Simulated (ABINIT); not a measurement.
# A GW chain in ABINIT: CaF2 (Fluorite)

Wanted: ground state, empty states, screening and self-energy for CaF2 (Fluorite).

Main program and level: ABINIT 10.8.3; LDA and many-body steps on it, plane waves.

### Step 1. The structure

The structure is cubic, space group Fm-3m (No. 225). The conventional cell has a = 5.462 Å, b = 5.462 Å, c = 5.462 Å, α = 90.00°, β = 90.00°, γ = 90.00°. Nearest to Ca lie 8 F at 2.37 Å. Nearest to F lie 4 Ca at 2.37 Å. Farther neighbours and most contacts between anions are not listed.

Structure file:

```cif
data_structure
_symmetry_space_group_name_H-M 'Fm-3m'
_symmetry_Int_Tables_number 225
_cell_length_a 5.4620
_cell_length_b 5.4620
_cell_length_c 5.4620
_cell_angle_alpha 90.000
_cell_angle_beta 90.000
_cell_angle_gamma 90.000
_cell_volume 162.95
loop_
_atom_site_label
_atom_site_type_symbol
_atom_site_symmetry_multiplicity
_atom_site_Wyckoff_symbol
_atom_site_fract_x
_atom_site_fract_y
_atom_site_fract_z
_atom_site_occupancy
Ca1 Ca 4 a 0.00000 0.00000 0.00000 1
F1 F 8 c 0.25000 0.75000 0.75000 1
```

The cell and positions come from the Crystallography Open Database and are kept as given unless a step says otherwise.

### Step 2. Ground state

This step: ABINIT 10.8.3; DFT, LDA, plane waves, norm-conserving pseudopotentials.

The ground-state density comes first.

Contents of run.abi:

```
acell 3*1.0 Angstrom
rprim 
  0.000000000000 2.731000000000 2.731000000000
  2.731000000000 0.000000000000 2.731000000000
  2.731000000000 2.731000000000 -0.000000000000
ntypat 2
znucl 20 9
natom 3
typat 1 2 2
xred 
  0.000000000000 0.000000000000 0.000000000000
  0.250000000000 0.250000000000 0.250000000000
  0.750000000000 0.750000000000 0.750000000000
pp_dirpath "pseudos"
pseudos "Ca.upf, F.upf"
ecut 36
ngkpt 6 6 6
nshiftk 1
shiftk 0 0 0
kptopt 1
chksymbreak 0
nband 17
occopt 1
tolvrs 1e-10
nstep 60
prtwf 0
optforces 0
optstress 0
indata_prefix "in"
outdata_prefix "out"
tmpdata_prefix "tmp"
```

Run with:

```bash
> OMP_NUM_THREADS=1 mpirun -n 4 abinit run.abi > log
```

Numbers of over 12 decimals in the logs are rounded to 6 here.

Log:

```text
.Version 10.8.3 of ABINIT. v10.8.2 released Aug 2026.

 Symmetries : space group Fm -3 m (#225); Bravais cF (face-center cubic)
================================================================================
 Values of the parameters that define the memory need of the present run
     intxc =       0    ionmov =       0      iscf =       7    lmnmax =       6
     lnmax =       6     mgfft =      40  mpssoang =       3    mqgrid =    3001
     natom =       3  nloc_mem =       1    nspden =       1   nspinor =       1
    nsppol =       1      nsym =      48    n1xccc =    2501    ntypat =       2
    occopt =       1   xclevel =       1
-    mband =          17        mffmem =           1         mkmem =           4
       mpw =        2858          nfft =       64000          nkpt =          16
================================================================================
  Rough estimation (10% accuracy) of disk space for files :
================================================================================

--------------------------------------------------------------------------------
------------- Echo of variables that govern the present computation ------------
--------------------------------------------------------------------------------
 -outvars: echo values of preprocessed input variables --------
            acell      1.8897261259E+00  1.8897261259E+00  1.8897261259E+00 Bohr

      chksymbreak           0
             ecut      3.60000000E+01 Hartree
-          fftalg         312

              ixc       -1012
              kpt      0.00000000E+00  0.00000000E+00  0.00000000E+00
                       1.66666667E-01  0.00000000E+00  0.00000000E+00
                       3.33333333E-01  0.00000000E+00  0.00000000E+00
                       5.00000000E-01  0.00000000E+00  0.00000000E+00
                       1.66666667E-01  1.66666667E-01  0.00000000E+00
                       3.33333333E-01  1.66666667E-01  0.00000000E+00
                       5.00000000E-01  1.66666667E-01  0.00000000E+00
                      -3.33333333E-01  1.66666667E-01  0.00000000E+00
                      -1.66666667E-01  1.66666667E-01  0.00000000E+00
   [... 5 further rows ...]
                      -3.33333333E-01  3.33333333E-01  1.66666667E-01
                      -3.33333333E-01  5.00000000E-01  1.66666667E-01
         kptrlatt        6    0    0      0    6    0      0    0    6
          kptrlen      4.37911969E+01
P           mkmem           4
            natom           3
            nband          17
            ngfft          40      40      40
             nkpt          16
            nstep          60
             nsym          48
           ntypat           2
              occ      2.000000  2.000000  2.000000  2.000000  2.000000  2.000000
                       2.000000  2.000000  2.000000  2.000000  2.000000  2.000000
                       0.000000  0.000000  0.000000  0.000000  0.000000
        optforces           0
        optstress           0
            prtwf           0
            rprim      0.0000000000E+00  2.7310000000E+00  2.7310000000E+00
[...]
spgroup         225

           tolvrs      1.00000000E-10

             xred      0.0000000000E+00  0.0000000000E+00  0.0000000000E+00
[...]
znucl       20.00000    9.00000

================================================================================

 chkinp: Checking input parameters for consistency.

================================================================================
== DATASET  1 ==================================================================
-   mpi_nproc: 4, omp_nthreads: 1 (-1 if OMP is not activated)

--- !DatasetInfo
iteration_state: {dtset: 1, }
dimensions: {natom: 3, nkpt: 16, mband: 17, nsppol: 1, nspinor: 1, nspden: 1, mpw: 2858, }
cutoff_energies: {ecut:  36.0, pawecutdg:  -1.0, }
electrons: {nelect:   2.40000000E+01, charge:   0.00000000E+00, occopt:   1.00000000E+00, tsmear:   1.00000000E-02, }

 Real(R)+Recip(G) space primitive vectors, cartesian coordinates (Bohr,Bohr^-1):
 R(1)=  0.0000000  5.1608420  5.1608420  G(1)= -0.0968834  0.0968834  0.0968834
 R(2)=  5.1608420  0.0000000  5.1608420  G(2)=  0.0968834 -0.0968834  0.0968834
 R(3)=  5.1608420  5.1608420  0.0000000  G(3)=  0.0968834  0.0968834 -0.0968834
 Unit cell volume ucvol=  2.7491073E+02 bohr^3
 Angles (23,13,12)=  6.00000000E+01  6.00000000E+01  6.00000000E+01 degrees

 getcut: wavevector=  0.0000  0.0000  0.0000  ngfft=  40  40  40
         ecut(hartree)=     36.000   => boxcut(ratio)=   2.02912

--- Pseudopotential description ------------------------------------------------
- Ca Generated using ONCVPSP code by D. R. Hamann
- 20.00000  10.00000  180309                  znucl, zion, pspdat
12 -1012 2 -1 1724                            pspcod,pspxc,lmax,lloc,mmax
     nproj     2     2     2
  pspatm : epsatm=   12.51424511
         --- l  ekb(1:nproj) -->
[...]
pspatm: atomic psp has been read  and splines computed

- F Generated using ONCVPSP code by D. R. Hamann
-  9.00000   7.00000  201202                  znucl, zion, pspdat
12 -1012 2 -1 824                             pspcod,pspxc,lmax,lloc,mmax
     nproj     2     2     1
  pspatm : epsatm=    4.94580260
         --- l  ekb(1:nproj) -->
[...]
2   -2.364936
 pspatm: atomic psp has been read  and splines computed

   5.37740407E+02                                ecore*ucvol(ha*bohr**3)
--------------------------------------------------------------------------------

_setup2: Arith. and geom. avg. npw (full set) are    2834.199    2834.169

================================================================================

--- !BeginCycle
iteration_state: {dtset: 1, }
solver: {iscf: 7, nstep: 60, nline: 4, wfoptalg: 0, }
tolerances: {tolvrs: 1.00E-10, }

     iter   Etot(hartree)      deltaE(h)  residm     vres2
 ETOT  1  -87.977077106413    -8.798E+01 8.689E-02 2.435E+02
 ETOT  2  -87.998342006827    -2.126E-02 5.165E-02 2.809E+02
 ETOT  3  -88.098371342174    -1.000E-01 4.497E-03 4.640E+00
 ETOT  4  -88.099632041519    -1.261E-03 1.525E-03 1.234E-02
 ETOT  5  -88.099635113120    -3.072E-06 1.346E-03 1.236E-03
 ETOT  6  -88.099635264084    -1.510E-07 3.474E-03 1.102E-04
 ETOT  7  -88.099635271649    -7.565E-09 1.704E-03 2.789E-05
 ETOT  8  -88.099635276679    -5.030E-09 3.333E-03 6.923E-07
 ETOT  9  -88.099635276764    -8.531E-11 1.023E-03 4.474E-10
 ETOT 10  -88.099635276759     5.599E-12 1.554E-03 1.985E-11

 At SCF step   10       vres2   =  1.99E-11 < tolvrs=  1.00E-10 =>converged.

--- !ResultsGS
iteration_state: {dtset: 1, }
comment   : Summary of ground state results
lattice_vectors:
- [  0.0000000,   5.1608420,   5.1608420, ]
- [  5.1608420,   0.0000000,   5.1608420, ]
- [  5.1608420,   5.1608420,  -0.0000000, ]
lattice_lengths: [   7.29853,    7.29853,    7.29853, ]
lattice_angles: [ 60.000,  60.000,  60.000, ] # degrees, (23, 13, 12)
lattice_volume:   2.7491073E+02
convergence: {deltae:  5.599E-12, res2:  1.985E-11, residm:  1.554E-03, diffor:  0.000E+00, }
etotal    :  -8.80996353E+01
entropy   :   0.00000000E+00
fermie    :   2.74869346E-02
cartesian_stress_tensor: null
pressure_GPa: null
xred      :
- [  0.0000E+00,   0.0000E+00,   0.0000E+00, Ca]
- [  2.5000E-01,   2.5000E-01,   2.5000E-01,  F]
- [  7.5000E-01,   7.5000E-01,   7.5000E-01,  F]
cartesian_forces: null
force_length_stats: {min: null, max: null, mean: null, }

 Integrated electronic density in atomic spheres:
 ------------------------------------------------
 Atom  Sphere_radius  Integrated_density
[...]
2        2.00000          7.04022151
    3        2.00000          7.04022151
================================================================================

 ----iterations are completed or convergence reached----

 Mean square residual over all n,k,spin=   10.496E-06; max=  15.541E-04
 reduced coordinates (array xred) for    3 atoms
       0.000000000000      0.000000000000      0.000000000000
       0.250000000000      0.250000000000      0.250000000000
       0.750000000000      0.750000000000      0.750000000000
 rms dE/dt=  0.0000E+00; max dE/dt=  0.0000E+00; dE/dt below (all hartree)
    1       0.000000000000      0.000000000000      0.000000000000
    2       0.000000000000      0.000000000000      0.000000000000
    3       0.000000000000      0.000000000000      0.000000000000

 cartesian coordinates (angstrom) at end:
    1      0.000000     0.000000     0.000000
    2      1.365500     1.365500     1.365500
    3      4.096500     4.096500     4.096500
 length scales=  1.889726125908  1.889726125908  1.889726125908 bohr
              =  1.000000000000  1.000000000000  1.000000000000 angstroms
 prteigrs : about to open file out_EIG
 Fermi (or HOMO) energy (hartree) =   0.02749   Average Vxc (hartree)=  -0.38404
 Eigenvalues (hartree) for nkpt=  16  k points:
 kpt#   1, nband= 17, wtk=  0.00463, kpt=  0.0000  0.0000  0.0000 (reduced coord)
  -1.27732   -0.68833   -0.65831   -0.58570   -0.58570   -0.58570   -0.05157   -0.05157
  -0.05157    0.01803    0.01803    0.01803    0.28283    0.36068    0.36068    0.43939
   0.43939
 prteigrs : prtvol=0 or 1, do not print more k-points.

--- !EnergyTerms
iteration_state     : {dtset: 1, }
comment             : Components of total free energy in Hartree
kinetic             :  4.55695032833904E+01
hartree             :  2.22149490119282E+01
xc                  : -1.81518610001680E+01
Ewald energy        : -6.00259886384456E+01
psp_core            :  1.95605460246763E+00
local_psp           : -7.73909115011988E+01
non_local_psp       : -2.27138103473269E+00
total_energy        : -8.80996352767588E+01
total_energy_eV     : -2.39731320364594E+03
band_energy         : -8.96844680049372E+00

== END DATASET(S) ==============================================================
================================================================================

 -outvars: echo values of variables after computation  --------
           etotal     -8.8099635277E+01
            nband          17
             nkpt          16
          spgroup         225
 [... the other variables as echoed above ...]

 Calculation completed.
```

It took 15 s on 4 MPI ranks of Arm Neoverse N1, shared host; peak memory 0.29 GiB; 59 s of CPU time.

This step gave:

| Item | Value |
| --- | --- |
| total energy | -2397.3132 eV |
| gap | 6.948 eV |
| k of the valence top | 0.5, 0.5, 0 |
| k of the conduction bottom | 0, 0, 0 |
| least direct gap | 7.206 eV |

The gap is indirect, with the least direct gap 0.26 eV higher.

(Continued in part 2 of 3.)

[Paths, hosts, dates, memory and timing lines, banners, echoed tables and standing remarks are left out of the program output.]

[Logs are printed without paths, hosts, clocks, repeated set-up lines and the standing remarks that a program may print on its own settings, such as how far it seeks lower states.]

[Runs of the session that timed out or met a known fault of the program may be left out.]

[Hosts, paths, dates, database ids (printed as entryN), source tags and the programs' standing remarks are cut or masked in the printed files.]

[G0W0 gaps are taken among the corrected bands and points alone; a level outside them can change the order at an edge.]

[Where the unnamed code stands beside ABINIT at settings called matched, ABINIT's density can come from a denser mesh and the files from another edition; pairs whose starting gaps differed by over 0.03 eV were left out, so agreement reads better than it is.]
